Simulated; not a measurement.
# TePb: band edges against volume, part 2 of 3

How does the volume move the gap of TePb? The cell was relaxed beforehand at this level; its volume lies 3.8 % under that of the starting entry.

DFT LDA, scalar-relativistic, plane waves, PAW.

So far, gap on the ground-state mesh (eV): step 2 (tighter thresholds) 0.570; step 3 (another volume, V/V0 1.06) 0.689.

**5. Curvature at the band edges, V/V0 1.06**

Central differences along 13 directions give the curvature at each extremum. Two step lengths are used, which the caption names.

The input, input.yaml:

```yaml
crystal:
  lattice:
    - [0.0, 3.2524889099, 3.2524889099]
    - [3.2524889099, 0.0, 3.2524889099]
    - [3.2524889099, 3.2524889099, 0.0]
  atoms:
    - { symbol: Te, position: [0.5, 0.5, 0.5] }
    - { symbol: Pb, position: [0.0, 0.0, 0.0] }
kpoints:
  mp_grid: { grid: [10, 10, 10] }
hamiltonian:
  xc: lda
scf:
  occupations: { method: gaussian, width: 0.01 }
  n_extra_bands: 8
output:
  eigenvalues: true
  eigenstates:
    kpoints:
      - [0.0, 0.0, -0.5]
      - [0.0, 0.004141197, -0.495858803]
      - [0.004141197, 0.0, -0.495858803]
      - [0.004141197, 0.004141197, -0.5]
      - [0.002928269, 0.002928269, -0.494143462]
      - [-0.002928269, 0.002928269, -0.5]
      - [0.002928269, 0.005856538, -0.497071731]
      - [-0.002928269, 0.0, -0.497071731]
      [... 151 more points cut here ...]
checkpoint:
  read: start.run
  write: ck
  compress: false
  write_wavefunctions: false
  write_every: 100000
```

Command:

```sh
$ dft run input.yaml --threads 4 --pin off --max-ram 8192MiB --backend cpu --events-out ev --progress --plain --runs-dir out
```

Numbers of over 12 decimals in the logs are rounded to 6 here.

The log of the run:

```text
[...]
Crystal: 2 atoms, lattice volume = 68.814 Å³
Basis set: ecut = 420 eV, 1363 PW (Γ)
Bands: 23, of which v1, the nominal top of the filled ones, is band 15 counted from 1 (14 counted from 0)
Symmetry: 48 space group operations
[...]
k-points: 47 of 1000
[...]
SCF iter   2: F=-18430.237386 eV  HF=-18430.237386 eV  |F-HF|=7.68e-10  |Δ(HF+E_count)|=   5.60e-8  Δρ=2.86e-6  dr2=3.85e-9  ethr=5.31e-11  ⟨swp⟩=5.7  Hψ=4088  notcnv=0
SCF 1 converged in 2 iterations: F = -18430.237386 eV  dr2 = 3.85e-9
[...]
SCF converged after 2 iterations
Free energy (F): -18430.237386 eV
[...]
Internal energy: -18430.237386 eV  (E = F + TS)
E sigma→0 (E₀):  -18430.237386 eV
Fermi energy:    8.368579 eV
[...]
--- Band table (eV; the first three rows and the last of 47) ---
  k-point 0: bands = [... 11 lower, 2.2555, 6.7853, 6.7853, 6.7853, 12.0135, 12.0135, 12.0135, 13.9319, ... 4 higher]
  k-point 1: bands = [... 11 lower, 1.9973, 6.8107, 6.8107, 6.9250, 11.4839, 11.6319, 11.6319, 13.7636, ... 4 higher]
  k-point 2: bands = [... 11 lower, 1.3535, 6.8896, 6.8896, 7.2308, 10.5452, 10.8611, 10.8611, 13.8032, ... 4 higher]
  k-point 46: bands = [... 11 lower, 0.0999, 4.1624, 4.6562, 7.3207, 10.1476, 12.7375, 13.6456, 14.2197, ... 4 higher]
```

Wall time 3.4 s (4 threads of Arm Neoverse V2, shared host); peak memory 0.38 GiB.

This step gave:

```
gap                             : 0.6892 eV
least direct gap at the extrema : 0.6892 eV
```

Principal masses from central differences at 0.008 and 0.03 1/Å; none where several bands meet, where no mass tensor could be fitted or where the gap at the point is too small for a parabola. Band extrema:

```csv
band,point,k1,k2,k3,valleys in the zone,degeneracy,E - E_VBM (eV),direct gap there (eV),m1 (m_e),m2 (m_e),m3 (m_e),DOS mass of one valley (m_e),conductivity mass (m_e),non-parabolicity (1/eV)
conduction,L,0,0,-0.5,4,1,0.6892,0.6892,0.0961,0.0961,0.275,0.136,0.123,1.6
valence,L,0,0,-0.5,4,1,0,0.6892,0.0805,0.0805,0.417,0.139,0.11,1.7
valence,Γ-X 0.33,0,0.1631,0.1631,6,1,-0.2784,2.005,0.0802,7.27,7.27,1.62,0.235,0.55
```

Cartesian directions of the cell. Directional masses, by row:

```csv
band,point,branch from the edge,offset from the edge (eV),m along 100 (m_e),m along 010 (m_e),m along 001 (m_e),m along 110 (m_e),m along 101 (m_e),m along 011 (m_e),m along 111 (m_e)
conduction,L,1,0,0.123,0.123,0.123,0.169,0.0961,0.0961,0.103
valence,L,1,0,0.11,0.11,0.11,0.174,0.0805,0.0805,0.0883
valence,Γ-X 0.33,1,0,0.0802,7.4,7.4,0.159,0.159,7.3,0.235
```

The band alignment (eV, zero at the valence-band maximum):

```csv
,energy (eV)
conduction L,0.69
valence L,0.00
valence Γ-X 0.33,-0.28
```

At V/V0 = 1.06 the gap is 0.69 eV, from L to L.

**6. Another volume, V/V0 1.03**

The next volume of the series.

The cell differs from the one that the last finished run ended in (a 4.600 → 4.556 Å, b 4.600 → 4.556 Å, c 4.600 → 4.556 Å).

The input, input.yaml:

```yaml
crystal:
  lattice:
    - [0.0, 3.2215109427, 3.2215109427]
    - [3.2215109427, 0.0, 3.2215109427]
    - [3.2215109427, 3.2215109427, 0.0]
  atoms:
    - { symbol: Te, position: [0.5, 0.5, 0.5] }
    - { symbol: Pb, position: [0.0, 0.0, 0.0] }
kpoints:
  mp_grid: { grid: [10, 10, 10] }
hamiltonian:
  xc: lda
scf:
  occupations: { method: gaussian, width: 0.02 }
output:
  forces: true
  stress: true
  eigenvalues: true
```

The log of the run:

```text
[...]
Crystal: 2 atoms, lattice volume = 66.867 Å³
Basis set: ecut = 420 eV, 1291 PW (Γ)
Bands: 19, of which v1, the nominal top of the filled ones, is band 15 counted from 1 (14 counted from 0)
Symmetry: 48 space group operations
[...]
k-points: 47 of 1000
[...]
--- Band table (eV; the first three rows and the last of 47) ---
  k-point 0: bands = [... 11 lower, 2.7810, 7.1315, 7.1315, 7.1315, 12.5021, 12.5021, 12.5021, 14.3259]
  k-point 1: bands = [... 11 lower, 2.4951, 7.1579, 7.1579, 7.2924, 11.9564, 12.1018, 12.1018, 14.1499]
  k-point 2: bands = [... 11 lower, 1.7941, 7.2398, 7.2398, 7.6348, 10.9960, 11.3012, 11.3012, 14.1960]
  k-point 46: bands = [... 11 lower, 0.4572, 4.4088, 4.9198, 7.7100, 10.5967, 13.1531, 14.1673, 14.7619]
[key lines of the parts left out:]
SCF converged after 6 iterations
Free energy (F): -18430.260896 eV
Fermi energy:    8.800376 eV
P = ⅓ Tr σ = -1.3475 GPa (-13.475 kbar)
```

The job ended after 1 s (4 threads; peak memory 0.38 GiB).

The run ends at a pressure of -1.35 GPa.

**7. Bands over the whole zone, band mesh 14×14×14, V/V0 1.03**

input.yaml, the sections that differ from step 6:

```yaml
kpoints:
  mp_grid: { grid: [10, 10, 10] }
  band_path:
    path:
      - [[0.0, 0.0, 0.0], [0.5, 0.0, 0.5], [0.625, 0.25, 0.625]]
      - [[0.375, 0.375, 0.75], [0.0, 0.0, 0.0], [0.5, 0.5, 0.5], [0.5, 0.25, 0.75], [0.5, 0.0, 0.5]]
    npoints: 8
scf:
  occupations: { method: gaussian, width: 0.01 }
  n_extra_bands: 8
output:
  eigenvalues: true
  boltztrap: { nscf_kmesh: [14, 14, 14] }
checkpoint:
  read: start.run
  write: ck
  compress: false
  write_wavefunctions: false
  write_every: 100000
# crystal, hamiltonian: as in step 6
```

The log of the run:

```text
[...]
Crystal: 2 atoms, lattice volume = 66.867 Å³
Basis set: ecut = 420 eV, 1291 PW (Γ)
Bands: 23, of which v1, the nominal top of the filled ones, is band 15 counted from 1 (14 counted from 0)
Symmetry: 48 space group operations
[...]
k-points: 47 of 1000
[...]
--- Band table (eV; the first three rows and the last of 47) ---
  k-point 0: bands = [... 11 lower, 2.7809, 7.1314, 7.1314, 7.1314, 12.5021, 12.5021, 12.5021, 14.3259, ... 4 higher]
  k-point 1: bands = [... 11 lower, 2.4951, 7.1579, 7.1579, 7.2923, 11.9564, 12.1018, 12.1018, 14.1499, ... 4 higher]
  k-point 2: bands = [... 11 lower, 1.7941, 7.2398, 7.2398, 7.6347, 10.9960, 11.3012, 11.3012, 14.1960, ... 4 higher]
  k-point 46: bands = [... 11 lower, 0.4572, 4.4088, 4.9198, 7.7100, 10.5967, 13.1531, 14.1672, 14.7619, ... 4 higher]
[key lines of the parts left out:]
SCF converged after 2 iterations
Free energy (F): -18430.260896 eV
Fermi energy:    8.800349 eV
```

The job ended after 2.8 s (4 threads; peak memory 0.37 GiB).

The electronic bands at the labelled points (eV, zero at the Fermi level of the run; v1 is the highest filled band, c1 the lowest empty one):

```csv
point,v3,v2,v1,c1,c2,c3,c4
Γ,-1.67,-1.67,-1.67,3.70,3.70,3.70,5.53
halfway,-2.49,-2.49,-1.74,2.23,3.73,4.14,4.14
X,-4.87,-3.15,-3.15,2.95,5.11,5.11,6.34
halfway,-4.77,-3.02,-2.94,3.26,4.57,4.69,6.13
U,-4.48,-2.64,-2.43,3.22,3.44,4.79,5.59
jump to K,-4.48,-2.64,-2.43,3.22,3.44,4.79,5.59
halfway,-2.81,-1.06,-0.45,0.93,1.26,3.89,5.77
Γ,-1.67,-1.67,-1.67,3.70,3.70,3.70,5.53
halfway,-1.50,-1.50,-0.99,1.74,2.09,2.09,5.61
L,-1.19,-1.19,-0.32,0.32,0.90,0.90,8.01
halfway,-3.12,-2.92,-0.77,0.94,3.22,3.69,6.51
W,-4.15,-4.15,-0.66,1.28,4.89,4.89,6.51
halfway,-4.68,-3.49,-2.19,3.32,3.58,5.43,5.93
X,-4.87,-3.15,-3.15,2.95,5.11,5.11,6.34
```

The electronic bands as a text plot (rows in eV, shown from -4.9 to 4.1 only):

```
    4.0 |    +++                +                      +      +
    3.6 |++++ ++++       ++      ++++++++             +      +
    3.2 | +     +++   +++ +          +   ++           +      +++
    2.8 |          +++                   ++          +          +
    2.5 |                  +       ++      +         +
    2.1 |     ++                            +       +       +
    1.7 |  ++               ++   ++         +++     +
    1.3 |    +                +++++          +++  ++    ++++
    0.9 |                     +++              +++++ +++
    0.6 |                                       + +++
    0.2 |                                        +
   -0.2 |                                        *
   -0.6 |                       ***            ** **   ****
   -0.9 |  ***                ***           ***     ***    *
   -1.3 | *                 **** ****    *** *******        *
   -1.7 |**   **            **       ********       *
   -2.1 |  ***             *       **               *        *
   -2.4 |     **         **      **                  *        *
   -2.8 |       ***    ****     *                     *        *
   -3.2 |          *****      **                      *       ***
   -3.6 |                                              *     *
   -3.9 |         *         **                          ** **
   -4.3 |                 **                              ***
   -4.7 |          *******                                   ****
         Γ           X  U|K            Γ         L        W     X
```

The path shows a direct gap of 0.63 eV (valence top at L, conduction bottom at L).

**8. Effective masses, V/V0 1.03**

input.yaml, the sections that differ from step 7:

```yaml
kpoints:
  mp_grid: { grid: [10, 10, 10] }
output:
  eigenvalues: true
  eigenstates:
    kpoints:
      - [0.0, 0.0, -0.5]
      - [0.0, 0.004101755, -0.495898245]
      - [0.004101755, 0.0, -0.495898245]
      - [0.004101755, 0.004101755, -0.5]
      - [0.002900379, 0.002900379, -0.494199242]
      - [-0.002900379, 0.002900379, -0.5]
      - [0.002900379, 0.005800758, -0.497099621]
      - [-0.002900379, 0.0, -0.497099621]
      [... 151 more points cut here ...]
# crystal, hamiltonian, scf, checkpoint: as in step 7
```

The log of the run:

```text
[...]
Crystal: 2 atoms, lattice volume = 66.867 Å³
Basis set: ecut = 420 eV, 1291 PW (Γ)
Bands: 23, of which v1, the nominal top of the filled ones, is band 15 counted from 1 (14 counted from 0)
Symmetry: 48 space group operations
[...]
k-points: 47 of 1000
[...]
--- Band table (eV; the first three rows and the last of 47) ---
  k-point 0: bands = [... 11 lower, 2.7809, 7.1314, 7.1314, 7.1314, 12.5021, 12.5021, 12.5021, 14.3259, ... 4 higher]
  k-point 1: bands = [... 11 lower, 2.4951, 7.1579, 7.1579, 7.2923, 11.9564, 12.1018, 12.1018, 14.1499, ... 4 higher]
  k-point 2: bands = [... 11 lower, 1.7941, 7.2398, 7.2398, 7.6347, 10.9960, 11.3012, 11.3012, 14.1960, ... 4 higher]
  k-point 46: bands = [... 11 lower, 0.4572, 4.4088, 4.9198, 7.7100, 10.5967, 13.1531, 14.1672, 14.7619, ... 4 higher]
[key lines of the parts left out:]
SCF converged after 2 iterations
Free energy (F): -18430.260896 eV
Fermi energy:    8.800349 eV
```

The job ended after 2.9 s (4 threads; peak memory 0.38 GiB; 11 s of CPU time).

Principal masses from central differences at 0.008 and 0.03 1/Å; none where several bands meet, where no mass tensor could be fitted or where the gap at the point is too small for a parabola. Band extrema:

```csv
band,point,k1,k2,k3,valleys in the zone,degeneracy,E - E_VBM (eV),direct gap there (eV),m1 (m_e),m2 (m_e),m3 (m_e),DOS mass of one valley (m_e),conductivity mass (m_e),non-parabolicity (1/eV)
conduction,L,0,0,-0.5,4,1,0.633,0.633,0.0948,0.0948,0.258,0.132,0.12,1.7
valence,L,0,0,-0.5,4,1,0,0.633,0.0723,0.0723,0.378,0.125,0.099,1.7
valence,Γ-K 0.50,0,0.1842,-0.1907,12,1,-0.1306,1.376,0.0753,0.17,3.21,0.345,0.154,1.3
```

At V/V0 = 1.03 the gap is 0.63 eV, from L to L, against 0.69 eV (L to L) at 1.06.

**9. Another volume, V/V0 0.97**

The next volume of the series.

The cell differs from the one that the last finished run ended in (a 4.556 → 4.466 Å, b 4.556 → 4.466 Å, c 4.556 → 4.466 Å).

The input, input.yaml:

```yaml
crystal:
  lattice:
    - [0.0, 3.1577017956, 3.1577017956]
    - [3.1577017956, 0.0, 3.1577017956]
    - [3.1577017956, 3.1577017956, 0.0]
  atoms:
    - { symbol: Te, position: [0.5, 0.5, 0.5] }
    - { symbol: Pb, position: [0.0, 0.0, 0.0] }
kpoints:
  mp_grid: { grid: [10, 10, 10] }
hamiltonian:
  xc: lda
scf:
  occupations: { method: gaussian, width: 0.02 }
output:
  forces: true
  stress: true
  eigenvalues: true
```

The log of the run:

```text
[...]
Crystal: 2 atoms, lattice volume = 62.971 Å³
Basis set: ecut = 420 eV, 1243 PW (Γ)
Bands: 19, of which v1, the nominal top of the filled ones, is band 15 counted from 1 (14 counted from 0)
Symmetry: 48 space group operations
[...]
k-points: 47 of 1000
[...]
--- Band table (eV; the first three rows and the last of 47) ---
  k-point 0: bands = [... 11 lower, 3.9342, 7.8895, 7.8895, 7.8895, 13.5609, 13.5609, 13.5609, 15.1873]
  k-point 1: bands = [... 11 lower, 3.5791, 7.9181, 7.9181, 8.1050, 12.9793, 13.1200, 13.1200, 14.9926]
  k-point 2: bands = [... 11 lower, 2.7448, 8.0072, 8.0072, 8.5343, 11.9743, 12.2564, 12.2564, 15.0528]
  k-point 46: bands = [... 11 lower, 1.2250, 4.9479, 5.4963, 8.5678, 11.5782, 14.0349, 15.2680, 15.9676]
[key lines of the parts left out:]
SCF converged after 6 iterations
Free energy (F): -18430.259904 eV
Fermi energy:    9.748499 eV
P = ⅓ Tr σ = 1.5910 GPa (15.910 kbar)
```

The job ended after 0.98 s (4 threads; peak memory 0.37 GiB; 3.3 s of CPU time).

The run ends at a pressure of 1.59 GPa.

**10. Band mesh and path, band mesh 14×14×14, V/V0 0.97**

input.yaml, the sections that differ from step 9:

```yaml
kpoints:
  mp_grid: { grid: [10, 10, 10] }
  band_path:
    path:
      - [[0.0, 0.0, 0.0], [0.5, 0.0, 0.5], [0.625, 0.25, 0.625]]
      - [[0.375, 0.375, 0.75], [0.0, 0.0, 0.0], [0.5, 0.5, 0.5], [0.5, 0.25, 0.75], [0.5, 0.0, 0.5]]
    npoints: 8
scf:
  occupations: { method: gaussian, width: 0.01 }
  n_extra_bands: 8
output:
  eigenvalues: true
  boltztrap: { nscf_kmesh: [14, 14, 14] }
checkpoint:
  read: start.run
  write: ck
  compress: false
  write_wavefunctions: false
  write_every: 100000
# crystal, hamiltonian: as in step 9
```

The log of the run:

```text
[...]
Crystal: 2 atoms, lattice volume = 62.971 Å³
Basis set: ecut = 420 eV, 1243 PW (Γ)
Bands: 23, of which v1, the nominal top of the filled ones, is band 15 counted from 1 (14 counted from 0)
Symmetry: 48 space group operations
[...]
k-points: 47 of 1000
[...]
--- Band table (eV; the first three rows and the last of 47) ---
  k-point 0: bands = [... 11 lower, 3.9342, 7.8894, 7.8894, 7.8894, 13.5609, 13.5609, 13.5609, 15.1872, ... 4 higher]
  k-point 1: bands = [... 11 lower, 3.5791, 7.9181, 7.9181, 8.1050, 12.9793, 13.1200, 13.1200, 14.9926, ... 4 higher]
  k-point 2: bands = [... 11 lower, 2.7447, 8.0072, 8.0072, 8.5342, 11.9743, 12.2564, 12.2564, 15.0528, ... 4 higher]
  k-point 46: bands = [... 11 lower, 1.2250, 4.9479, 5.4963, 8.5678, 11.5782, 14.0349, 15.2680, 15.9676, ... 4 higher]
[key lines of the parts left out:]
SCF converged after 6 iterations
Free energy (F): -18430.259904 eV
Fermi energy:    9.748489 eV
```

Elapsed: 2.9 s, on 4 threads; peak memory 0.36 GiB; 10 s of CPU time.

**11. Effective masses, V/V0 0.97**

input.yaml, the sections that differ from step 10:

```yaml
kpoints:
  mp_grid: { grid: [10, 10, 10] }
output:
  eigenvalues: true
  eigenstates:
    kpoints:
      - [0.0, 0.0, -0.5]
      - [0.0, 0.004020511, -0.495979489]
      - [0.004020511, 0.0, -0.495979489]
      - [0.004020511, 0.004020511, -0.5]
      - [0.00284293, 0.00284293, -0.494314139]
      - [-0.00284293, 0.00284293, -0.5]
      - [0.00284293, 0.005685861, -0.49715707]
      - [-0.00284293, 0.0, -0.49715707]
      [... 151 more points cut here ...]
# crystal, hamiltonian, scf, checkpoint: as in step 10
```

The log of the run:

```text
[...]
Crystal: 2 atoms, lattice volume = 62.971 Å³
Basis set: ecut = 420 eV, 1243 PW (Γ)
Bands: 23, of which v1, the nominal top of the filled ones, is band 15 counted from 1 (14 counted from 0)
Symmetry: 48 space group operations
[...]
k-points: 47 of 1000
[...]
--- Band table (eV; the first three rows and the last of 47) ---
  k-point 0: bands = [... 11 lower, 3.9342, 7.8894, 7.8894, 7.8894, 13.5609, 13.5609, 13.5609, 15.1872, ... 4 higher]
  k-point 1: bands = [... 11 lower, 3.5791, 7.9181, 7.9181, 8.1050, 12.9793, 13.1200, 13.1200, 14.9926, ... 4 higher]
  k-point 2: bands = [... 11 lower, 2.7447, 8.0072, 8.0072, 8.5342, 11.9743, 12.2564, 12.2564, 15.0528, ... 4 higher]
  k-point 46: bands = [... 11 lower, 1.2250, 4.9479, 5.4963, 8.5678, 11.5782, 14.0349, 15.2680, 15.9676, ... 4 higher]
[key lines of the parts left out:]
SCF converged after 6 iterations
Free energy (F): -18430.259904 eV
Fermi energy:    9.748489 eV
```

Wall time 3.1 s (4 threads); peak memory 0.37 GiB.

At V/V0 = 0.97 the gap is 0.50 eV, from L to L, against 0.63 eV (L to L) at 1.03.

**12. Another volume, V/V0 0.94**

The next volume of the series.

The cell differs from the one that the last finished run ended in (a 4.466 → 4.419 Å, b 4.466 → 4.419 Å, c 4.466 → 4.419 Å).

The input, input.yaml:

```yaml
crystal:
  lattice:
    - [0.0, 3.1248066764, 3.1248066764]
    - [3.1248066764, 0.0, 3.1248066764]
    - [3.1248066764, 3.1248066764, 0.0]
  atoms:
    - { symbol: Te, position: [0.5, 0.5, 0.5] }
    - { symbol: Pb, position: [0.0, 0.0, 0.0] }
kpoints:
  mp_grid: { grid: [10, 10, 10] }
hamiltonian:
  xc: lda
scf:
  occupations: { method: gaussian, width: 0.02 }
output:
  forces: true
  stress: true
  eigenvalues: true
```

The log of the run:

```text
[...]
Crystal: 2 atoms, lattice volume = 61.024 Å³
Basis set: ecut = 420 eV, 1243 PW (Γ)
Bands: 19, of which v1, the nominal top of the filled ones, is band 15 counted from 1 (14 counted from 0)
Symmetry: 48 space group operations
[...]
k-points: 47 of 1000
[...]
--- Band table (eV; the first three rows and the last of 47) ---
  k-point 0: bands = [... 11 lower, 4.5689, 8.3055, 8.3055, 8.3055, 14.1360, 14.1360, 14.1360, 15.6594]
  k-point 1: bands = [... 11 lower, 4.1701, 8.3356, 8.3356, 8.5568, 13.5339, 13.6731, 13.6731, 15.4535]
  k-point 2: bands = [... 11 lower, 3.2582, 8.4289, 8.4289, 9.0369, 12.5060, 12.7763, 12.7763, 15.5214]
  k-point 46: bands = [... 11 lower, 1.6387, 5.2437, 5.8126, 9.0416, 12.1161, 14.5071, 15.8483, 16.6354]
[key lines of the parts left out:]
SCF converged after 6 iterations
Free energy (F): -18430.229457 eV
Fermi energy:    10.269982 eV
P = ⅓ Tr σ = 3.4704 GPa (34.704 kbar)
```

It took 0.96 s on 4 threads; peak memory 0.37 GiB; 3.2 s of CPU time.

The run ends at a pressure of 3.47 GPa.

**13. Band mesh and path, band mesh 14×14×14, V/V0 0.94**

input.yaml, the sections that differ from step 12:

```yaml
kpoints:
  mp_grid: { grid: [10, 10, 10] }
  band_path:
    path:
      - [[0.0, 0.0, 0.0], [0.5, 0.0, 0.5], [0.625, 0.25, 0.625]]
      - [[0.375, 0.375, 0.75], [0.0, 0.0, 0.0], [0.5, 0.5, 0.5], [0.5, 0.25, 0.75], [0.5, 0.0, 0.5]]
    npoints: 8
scf:
  occupations: { method: gaussian, width: 0.01 }
  n_extra_bands: 8
output:
  eigenvalues: true
  boltztrap: { nscf_kmesh: [14, 14, 14] }
checkpoint:
  read: start.run
  write: ck
  compress: false
  write_wavefunctions: false
  write_every: 100000
# crystal, hamiltonian: as in step 12
```

The log of the run:

```text
[...]
Crystal: 2 atoms, lattice volume = 61.024 Å³
Basis set: ecut = 420 eV, 1243 PW (Γ)
Bands: 23, of which v1, the nominal top of the filled ones, is band 15 counted from 1 (14 counted from 0)
Symmetry: 48 space group operations
[...]
k-points: 47 of 1000
[...]
--- Band table (eV; the first three rows and the last of 47) ---
  k-point 0: bands = [... 11 lower, 4.5689, 8.3055, 8.3055, 8.3055, 14.1360, 14.1360, 14.1360, 15.6594, ... 4 higher]
  k-point 1: bands = [... 11 lower, 4.1701, 8.3355, 8.3355, 8.5567, 13.5339, 13.6731, 13.6731, 15.4534, ... 4 higher]
  k-point 2: bands = [... 11 lower, 3.2582, 8.4289, 8.4289, 9.0369, 12.5060, 12.7763, 12.7763, 15.5213, ... 4 higher]
  k-point 46: bands = [... 11 lower, 1.6387, 5.2437, 5.8125, 9.0416, 12.1161, 14.5071, 15.8483, 16.6354, ... 4 higher]
[key lines of the parts left out:]
SCF converged after 7 iterations
Free energy (F): -18430.229457 eV
Fermi energy:    10.269955 eV
```

Elapsed: 3 s, on 4 threads; peak memory 0.37 GiB; 11 s of CPU time.

[end of part 2 of 3]

[Launcher and loader lines and one remark on files are left out of these logs.]

[Logs are printed without paths, hosts, clocks, repeated set-up lines and the standing remarks that a program may print on its own settings, such as how far it seeks lower states.]

[Hosts, paths, dates, database ids (printed as entryN), source tags and the programs' standing remarks are cut or masked in the printed files.]
